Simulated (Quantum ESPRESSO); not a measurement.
# CaF2 (Fluorite): zone-centre phonons, part 2 of 5

Aim: the zone-centre modes of CaF2 (Fluorite).

Quantum ESPRESSO 7.5; DFT PBE, scalar-relativistic, plane waves, GBRV ultrasoft pseudopotentials.

So far. Step 2 (A probe with smearing): A gap of 7.3 eV opens on this mesh, so the crystal is taken as an insulator; the start stands at 2.0 GPa. Step 4 (Self-consistent run for the response): The cell stands at -0.0070 GPa, close enough for phonons.

**5. Zone-centre response**

At q = 0 one unit cell holds all displacements; symmetry groups them into irreducible representations that are solved one by one. The response to a field gives ε∞ and the Born charges, which polar modes need.

Input file ph.in:

```
phonons
&INPUTPH
  prefix = 'x'
  outdir = './tmp'
  fildyn = 'g.dyn'
  tr2_ph = 1.0d-18
  epsil  = .true.
/
0.000000000000 0.000000000000 0.000000000000
```

Run with:

```bash
OMP_NUM_THREADS=1 mpirun -n 4 ph.x -nk 4 -in ph.in > ph.out
```

What it wrote:

```text
[banners, grids, parts of the stress and lines that vanish by symmetry left out]
[banner, memory and clock lines left out]
Program PHONON v.7.5

     ./tmp/x.save/

     IMPORTANT: XC functional enforced from input :
     Exchange-correlation= PBE
                           (   1   4   3   4   0   0   0)
     Any further DFT definition will be discarded
     Please, verify this is what you really want

     G-vector sticks info

     Check: negative core charge=   -0.000002
     Reading collected, re-writing distributed wavefunctions in ./tmp/

     Number and degeneracy of irreps per q-point
       N         xq(1)         xq(2)         xq(3)   N irreps
       1   0.000000000   0.000000000   0.000000000       3
        3   3   3

     Calculation of q =    0.0000000   0.0000000   0.0000000

     phonons

     bravais-lattice index     =            0
     lattice parameter (alat)  =       7.3618  a.u.
     unit-cell volume          =     282.1269 (a.u.)^3
     number of atoms/cell      =            3
     number of atomic types    =            2
     kinetic-energy cut-off    =      55.0000  Ry
     charge density cut-off    =     440.0000  Ry
     convergence threshold     =      1.0E-18
     beta                      =       0.7000
     number of iterations used =            4
     Exchange-correlation= PBE
                           (   1   4   3   4   0   0   0)

     celldm(1)=    7.36184  celldm(2)=    0.00000  celldm(3)=    0.00000
     celldm(4)=    0.00000  celldm(5)=    0.00000  celldm(6)=    0.00000

     crystal axes: (cart. coord. in units of alat)
               a(1) = ( -0.7071  0.0000  0.7071 )
               a(2) = (  0.0000  0.7071  0.7071 )
               a(3) = ( -0.7071  0.7071  0.0000 )

     reciprocal axes: (cart. coord. in units 2 pi/alat)
               b(1) = ( -0.7071 -0.7071  0.7071 )
               b(2) = (  0.7071  0.7071  0.7071 )
               b(3) = ( -0.7071  0.7071 -0.7071 )

     Atoms inside the unit cell:

     Cartesian axes

     site n.  atom      mass           positions (alat units)
        1  Ca     40.0780   tau(    1) = (    0.00000    0.00000    0.00000  )
        2  F      18.9984   tau(    2) = (   -1.06066    1.06066    1.06066  )
        3  F      18.9984   tau(    3) = (   -0.35355    0.35355    0.35355  )

     Computing dynamical matrix for
                    q = (   0.0000000   0.0000000   0.0000000 )

     49 Sym.Ops. (with q -> -q+G )

     G cutoff =  604.0403  (  44039 G-vectors)     FFT grid: ( 50, 50, 50)
     G cutoff =  302.0201  (  15593 G-vectors)  smooth grid: ( 36, 36, 36)
     number of k points=    29
                       cart. coord. in units 2pi/alat
        k(    1) = (   0.0000000   0.0000000   0.0000000), wk =   0.0039062
        k(    2) = (  -0.0883883   0.0883883  -0.0883883), wk =   0.0312500
        k(    3) = (  -0.1767767   0.1767767  -0.1767767), wk =   0.0312500
        [... further k-points left out ...]

     PseudoPot. # 1 for Ca read from file:
     ./pseudo/Ca.upf
     Pseudo is Ultrasoft + core correction, Zval = 10.0
     Using radial grid of  845 points,  6 beta functions with:
                l(1) =   0
                l(2) =   0
                l(3) =   1
                l(4) =   1
                l(5) =   2
                l(6) =   2
     Q(r) pseudized with  8 coefficients,  rinner =    1.500   1.500   1.500
                                                       1.500   1.500

     PseudoPot. # 2 for F  read from file:
     ./pseudo/F.upf
     Pseudo is Ultrasoft, Zval =  7.0
     Using radial grid of  799 points,  4 beta functions with:
                l(1) =   0
                l(2) =   0
                l(3) =   1
                l(4) =   1
     Q(r) pseudized with  8 coefficients,  rinner =    0.950   0.950   0.950

     Mode symmetry, O_h (m-3m)  point group:

     Electric field:
     Dielectric constant
     Born effective charges as d Force / d E

     Atomic displacements:
     There are    3 irreducible representations

     Representation     1      3 modes -  To be done

     Representation     2      3 modes -  To be done

     Representation     3      3 modes -  To be done

     Alpha used in Ewald sum =   2.8000

     Electric Fields Calculation

      iter #   1   av.it.:   5.3
      thresh= 1.000E-02 alpha_mix =  0.700 |ddv_scf|^2 =  1.581E-08

      iter #   2   av.it.:  10.5
      thresh= 1.257E-05 alpha_mix =  0.700 |ddv_scf|^2 =  1.824E-09

      iter #   3   av.it.:  10.3
      thresh= 4.271E-06 alpha_mix =  0.700 |ddv_scf|^2 =  1.722E-10

      iter #   4   av.it.:   9.9
      thresh= 1.312E-06 alpha_mix =  0.700 |ddv_scf|^2 =  1.812E-12

      iter #   5   av.it.:   9.6
      thresh= 1.346E-07 alpha_mix =  0.700 |ddv_scf|^2 =  1.779E-14

      iter #   6   av.it.:  10.4
      thresh= 1.334E-08 alpha_mix =  0.700 |ddv_scf|^2 =  1.500E-16

      iter #   7   av.it.:  10.1
      thresh= 1.225E-09 alpha_mix =  0.700 |ddv_scf|^2 =  6.677E-18

      iter #   8   av.it.:  10.4
      thresh= 2.584E-10 alpha_mix =  0.700 |ddv_scf|^2 =  2.585E-20

     End of electric fields calculation

          Dielectric constant in cartesian axis

          (       2.255664122       0.000000000       0.000000000 )
          (       0.000000000       2.255664122      -0.000000000 )
          (       0.000000000      -0.000000000       2.255664122 )

          Effective charges (d Force / dE) in cartesian axis without acoustic sum rule applied (asr)

           atom    1  Ca    Mean Z*:        2.36158
      Ex  (        2.36158       -0.00000       -0.00000 )
      Ey  (       -0.00000        2.36158        0.00000 )
      Ez  (       -0.00000        0.00000        2.36158 )
           atom    2  F     Mean Z*:       -1.17906
      Ex  (       -1.17906       -0.00000       -0.00000 )
      Ey  (       -0.00000       -1.17906        0.00000 )
      Ez  (       -0.00000        0.00000       -1.17906 )
           atom    3  F     Mean Z*:       -1.17906
      Ex  (       -1.17906       -0.00000       -0.00000 )
      Ey  (       -0.00000       -1.17906        0.00000 )
      Ez  (       -0.00000        0.00000       -1.17906 )

          Effective charges Sum: Mean:        0.00345
              0.00345       -0.00000       -0.00000
             -0.00000        0.00345        0.00000
             -0.00000        0.00000        0.00345

          Effective charges (d Force / dE) in cartesian axis with asr applied:
           atom    1  Ca    Mean Z*:        2.36043
      E*x (        2.36043       -0.00000       -0.00000 )
      E*y (       -0.00000        2.36043        0.00000 )
      E*z (       -0.00000        0.00000        2.36043 )
           atom    2  F     Mean Z*:       -1.18022
      E*x (       -1.18022        0.00000        0.00000 )
      E*y (        0.00000       -1.18022       -0.00000 )
      E*z (       -0.00000       -0.00000       -1.18022 )
           atom    3  F     Mean Z*:       -1.18022
      E*x (       -1.18022       -0.00000        0.00000 )
      E*y (        0.00000       -1.18022        0.00000 )
      E*z (        0.00000        0.00000       -1.18022 )

     Representation #   1 modes #   1   2   3

     Self-consistent Calculation

      iter #   1   av.it.:   5.8
      thresh= 1.000E-02 alpha_mix =  0.700 |ddv_scf|^2 =  5.573E-07

      iter #   2   av.it.:  10.4
      thresh= 7.465E-05 alpha_mix =  0.700 |ddv_scf|^2 =  3.744E-10

      iter #   3   av.it.:  10.7
      thresh= 1.935E-06 alpha_mix =  0.700 |ddv_scf|^2 =  1.813E-11

      iter #   4   av.it.:  10.6
      thresh= 4.258E-07 alpha_mix =  0.700 |ddv_scf|^2 =  3.839E-13

      iter #   5   av.it.:   9.8
      thresh= 6.196E-08 alpha_mix =  0.700 |ddv_scf|^2 =  1.472E-15

      iter #   6   av.it.:   9.8
      thresh= 3.836E-09 alpha_mix =  0.700 |ddv_scf|^2 =  4.191E-18

[...]
End of self-consistent calculation

     Convergence has been achieved

     Representation #   2 modes #   4   5   6

     Self-consistent Calculation

[...]
End of self-consistent calculation

     Convergence has been achieved

     Representation #   3 modes #   7   8   9

     Self-consistent Calculation

[...]
iter #   2   av.it.:  10.7
      thresh= 7.526E-05 alpha_mix =  0.700 |ddv_scf|^2 =  5.578E-08

      iter #   3   av.it.:  10.7
      thresh= 2.362E-05 alpha_mix =  0.700 |ddv_scf|^2 =  4.190E-10

      iter #   4   av.it.:  10.2
      thresh= 2.047E-06 alpha_mix =  0.700 |ddv_scf|^2 =  1.486E-12

      iter #   5   av.it.:  10.0
      thresh= 1.219E-07 alpha_mix =  0.700 |ddv_scf|^2 =  1.020E-14

      iter #   6   av.it.:  10.0
      thresh= 1.010E-08 alpha_mix =  0.700 |ddv_scf|^2 =  3.416E-16

      iter #   7   av.it.:  10.5
      thresh= 1.848E-09 alpha_mix =  0.700 |ddv_scf|^2 =  2.421E-18

      iter #   8   av.it.:  10.1
      thresh= 1.556E-10 alpha_mix =  0.700 |ddv_scf|^2 =  4.082E-20

     End of self-consistent calculation

     Convergence has been achieved

     Number of q in the star =    1
     List of q in the star:
          1   0.000000000   0.000000000   0.000000000

          Dielectric constant in cartesian axis

          (       2.255664122       0.000000000       0.000000000 )
          (       0.000000000       2.255664122      -0.000000000 )
          (       0.000000000      -0.000000000       2.255664122 )

          Effective charges (d Force / dE) in cartesian axis without acoustic sum rule applied (asr)

           atom    1  Ca    Mean Z*:        2.36158
      Ex  (        2.36158       -0.00000       -0.00000 )
      Ey  (       -0.00000        2.36158        0.00000 )
      Ez  (       -0.00000        0.00000        2.36158 )
           atom    2  F     Mean Z*:       -1.17906
      Ex  (       -1.17906       -0.00000       -0.00000 )
      Ey  (       -0.00000       -1.17906        0.00000 )
      Ez  (       -0.00000        0.00000       -1.17906 )
           atom    3  F     Mean Z*:       -1.17906
      Ex  (       -1.17906       -0.00000       -0.00000 )
      Ey  (       -0.00000       -1.17906        0.00000 )
      Ez  (       -0.00000        0.00000       -1.17906 )

          Effective charges Sum: Mean:        0.00345
              0.00345       -0.00000       -0.00000
             -0.00000        0.00345        0.00000
             -0.00000        0.00000        0.00345

          Effective charges (d Force / dE) in cartesian axis with asr applied:
           atom    1  Ca    Mean Z*:        2.36043
      E*x (        2.36043       -0.00000       -0.00000 )
      E*y (       -0.00000        2.36043        0.00000 )
      E*z (       -0.00000        0.00000        2.36043 )
           atom    2  F     Mean Z*:       -1.18022
      E*x (       -1.18022        0.00000        0.00000 )
      E*y (        0.00000       -1.18022       -0.00000 )
      E*z (       -0.00000       -0.00000       -1.18022 )
           atom    3  F     Mean Z*:       -1.18022
      E*x (       -1.18022       -0.00000        0.00000 )
      E*y (        0.00000       -1.18022        0.00000 )
      E*z (        0.00000        0.00000       -1.18022 )

     Diagonalizing the dynamical matrix

     q = (    0.000000000   0.000000000   0.000000000 )

 **************************************************************************
     freq (    1) =       0.094488 [THz] =       3.151774 [cm-1]
     freq (    2) =       0.094488 [THz] =       3.151774 [cm-1]
     freq (    3) =       0.094488 [THz] =       3.151774 [cm-1]
     freq (    4) =       6.865403 [THz] =     229.005209 [cm-1]
     freq (    5) =       6.865403 [THz] =     229.005209 [cm-1]
     freq (    6) =       6.865403 [THz] =     229.005209 [cm-1]
     freq (    7) =       9.176150 [THz] =     306.083431 [cm-1]
     freq (    8) =       9.176150 [THz] =     306.083431 [cm-1]
     freq (    9) =       9.176150 [THz] =     306.083431 [cm-1]
 **************************************************************************

     Mode symmetry, O_h (m-3m)  point group:

     freq (   1-   3) =          3.2  [cm-1]   --> T_1u G_15  G_4- I
     freq (   4-   6) =        229.0  [cm-1]   --> T_1u G_15  G_4- I
     freq (   7-   9) =        306.1  [cm-1]   --> T_2g G_25' G_5+ R
```

Elapsed: 2.1 min, on 4 MPI ranks of Arm Neoverse V2, shared host.

Numbers from this step:

| Quantity | Value |
| --- | --- |
| miss of the charge sum rule | 0.003460 e |
| largest acoustic frequency at the zone centre before the sum rule | 3.15 cm⁻¹ |
| highest optical zone-centre mode (no LO-TO term) | 306.1 cm⁻¹ |
| lowest optical zone-centre mode | 229.0 cm⁻¹ |
| mean high-frequency dielectric constant | 2.256 |
| largest Born charge in size (third of the trace) | 2.362 e |

Born charge (rows field, columns displacement), before the sum rule (e), principal values of the symmetric part by kind of site:

| atom | atoms with these values | low | middle | high | mean |
| --- | --- | --- | --- | --- | --- |
| Ca1 | 1 | 2.36 | 2.36 | 2.36 | 2.36 |
| F2 | 2 | -1.18 | -1.18 | -1.18 | -1.18 |

In full for Ca1:

```
2.36 0.00 0.00
0.00 2.36 0.00
0.00 0.00 2.36
```

High-frequency dielectric tensor:

```
2.26 0.00 0.00
0.00 2.26 0.00
0.00 0.00 2.26
```

The acoustic modes at Γ come out as far as 3.1 cm⁻¹ from zero, where they should vanish, a small numerical error; the Born charges miss their sum rule by 0.0035 e, which is good.

**6. Zone-centre analysis**

A rigid shift of the crystal must cost nothing, but grids and finite bases break this; the acoustic sum rule is imposed before the matrix is diagonalised again. With Born charges the intensities follow, and the static dielectric tensor.

Input file dynmat.in:

```
&INPUT
  fildyn = 'g.dyn'
  asr    = 'simple'
  fileig = 'dynmat.eig'
  lperm  = .true.
/
```

Run with:

```bash
dynmat.x -in dynmat.in > dynmat.out
```

What it wrote:

```text
[banner, memory and clock lines left out]
Program DYNMAT v.7.5

     Reading Dynamical Matrix from file g.dyn
     ...Force constants read
     ...epsilon and Z* read
     A direction for q was not specified:TO-LO splitting will be absent

     Polarizability (A^3 units)
     multiply by 0.704943 for Clausius-Mossotti correction
         4.177452    0.000000    0.000000
         0.000000    4.177452   -0.000000
         0.000000   -0.000000    4.177452

     IR activities are in (D/A)^2/amu units

# mode   [cm-1]    [THz]      IR
    1     -0.00   -0.0000    0.0000
    2     -0.00   -0.0000    0.0000
    3     -0.00   -0.0000    0.0000
    4    228.98    6.8647    6.5904
    5    228.98    6.8647    6.5904
    6    228.98    6.8647    6.5904
    7    306.05    9.1753    0.0000
    8    306.05    9.1753    0.0000
    9    306.05    9.1753    0.0000

Electronic dielectric permittivity tensor (relative, adimensional)
         2.255664    0.000000    0.000000
         0.000000    2.255664   -0.000000
         0.000000   -0.000000    2.255664

 ... with zone-center polar mode contributions
         8.667897    0.000000    0.000000
         0.000000    8.667897    0.000000
         0.000000    0.000000    8.667897

[end of the log left out, with the tail of the file of modes that dynmat.x writes under the same name]
```

Run time: 0.47 s. Hardware: 1 thread.

This step gave:

```yaml
mean_static_dielectric_constant: 8.668
```

Unit eigenvectors of the mass-weighted matrix after the sum rule; no LO-TO term. The modes at Γ (shares of kinetic energy by element, %):

| mode | frequency (cm⁻¹) | symmetry | Ca % | F % |
| --- | --- | --- | --- | --- |
| 1 | 0.0 | acoustic | 51 | 49 |
| 2 | 0.0 | acoustic | 51 | 49 |
| 3 | 0.0 | acoustic | 51 | 49 |
| 4 | 229.0 | T1u | 49 | 51 |
| 5 | 229.0 | T1u | 49 | 51 |
| 6 | 229.0 | T1u | 49 | 51 |
| 7 | 306.0 | T2g | 0 | 100 |
| 8 | 306.0 | T2g | 0 | 100 |
| 9 | 306.0 | T2g | 0 | 100 |

Displacements in mode 4 (229.0 cm⁻¹), the largest set to 1:
```
Ca1  0.00  0.00  0.95
F2   0.00  0.00 -1.00
F3   0.00  0.00 -1.00
```

Displacements in mode 7 (306.0 cm⁻¹), the largest set to 1:
```
Ca1  0.00  0.00  0.00
F2   0.00  0.00  1.00
F3   0.00  0.00 -1.00
```

Degenerate modes summed, no LO-TO term. Infrared lines, with heights relative to the strongest:

| position (cm⁻¹) | lines merged | label | IR intensity, relative |
| --- | --- | --- | --- |
| 229 | 3 | T1u | 100 |
| 306 | 3 | T2g | 0.0 |

Static dielectric tensor (ions relaxed, fixed cell):

```
8.67 0.00 0.00
0.00 8.67 0.00
0.00 0.00 8.67
```

The rule moves no optical mode by more than 0.1 cm⁻¹.

(Part 2 of 5 ends here.)

[Host names and launcher messages were left out of these logs when they were recorded.]

[Logs are printed without paths, hosts, clocks, repeated set-up lines and the standing remarks that a program may print on its own settings, such as how far it seeks lower states.]

[Hosts, paths, dates, database ids (printed as entryN), source tags and the programs' standing remarks are cut or masked in the printed files.]
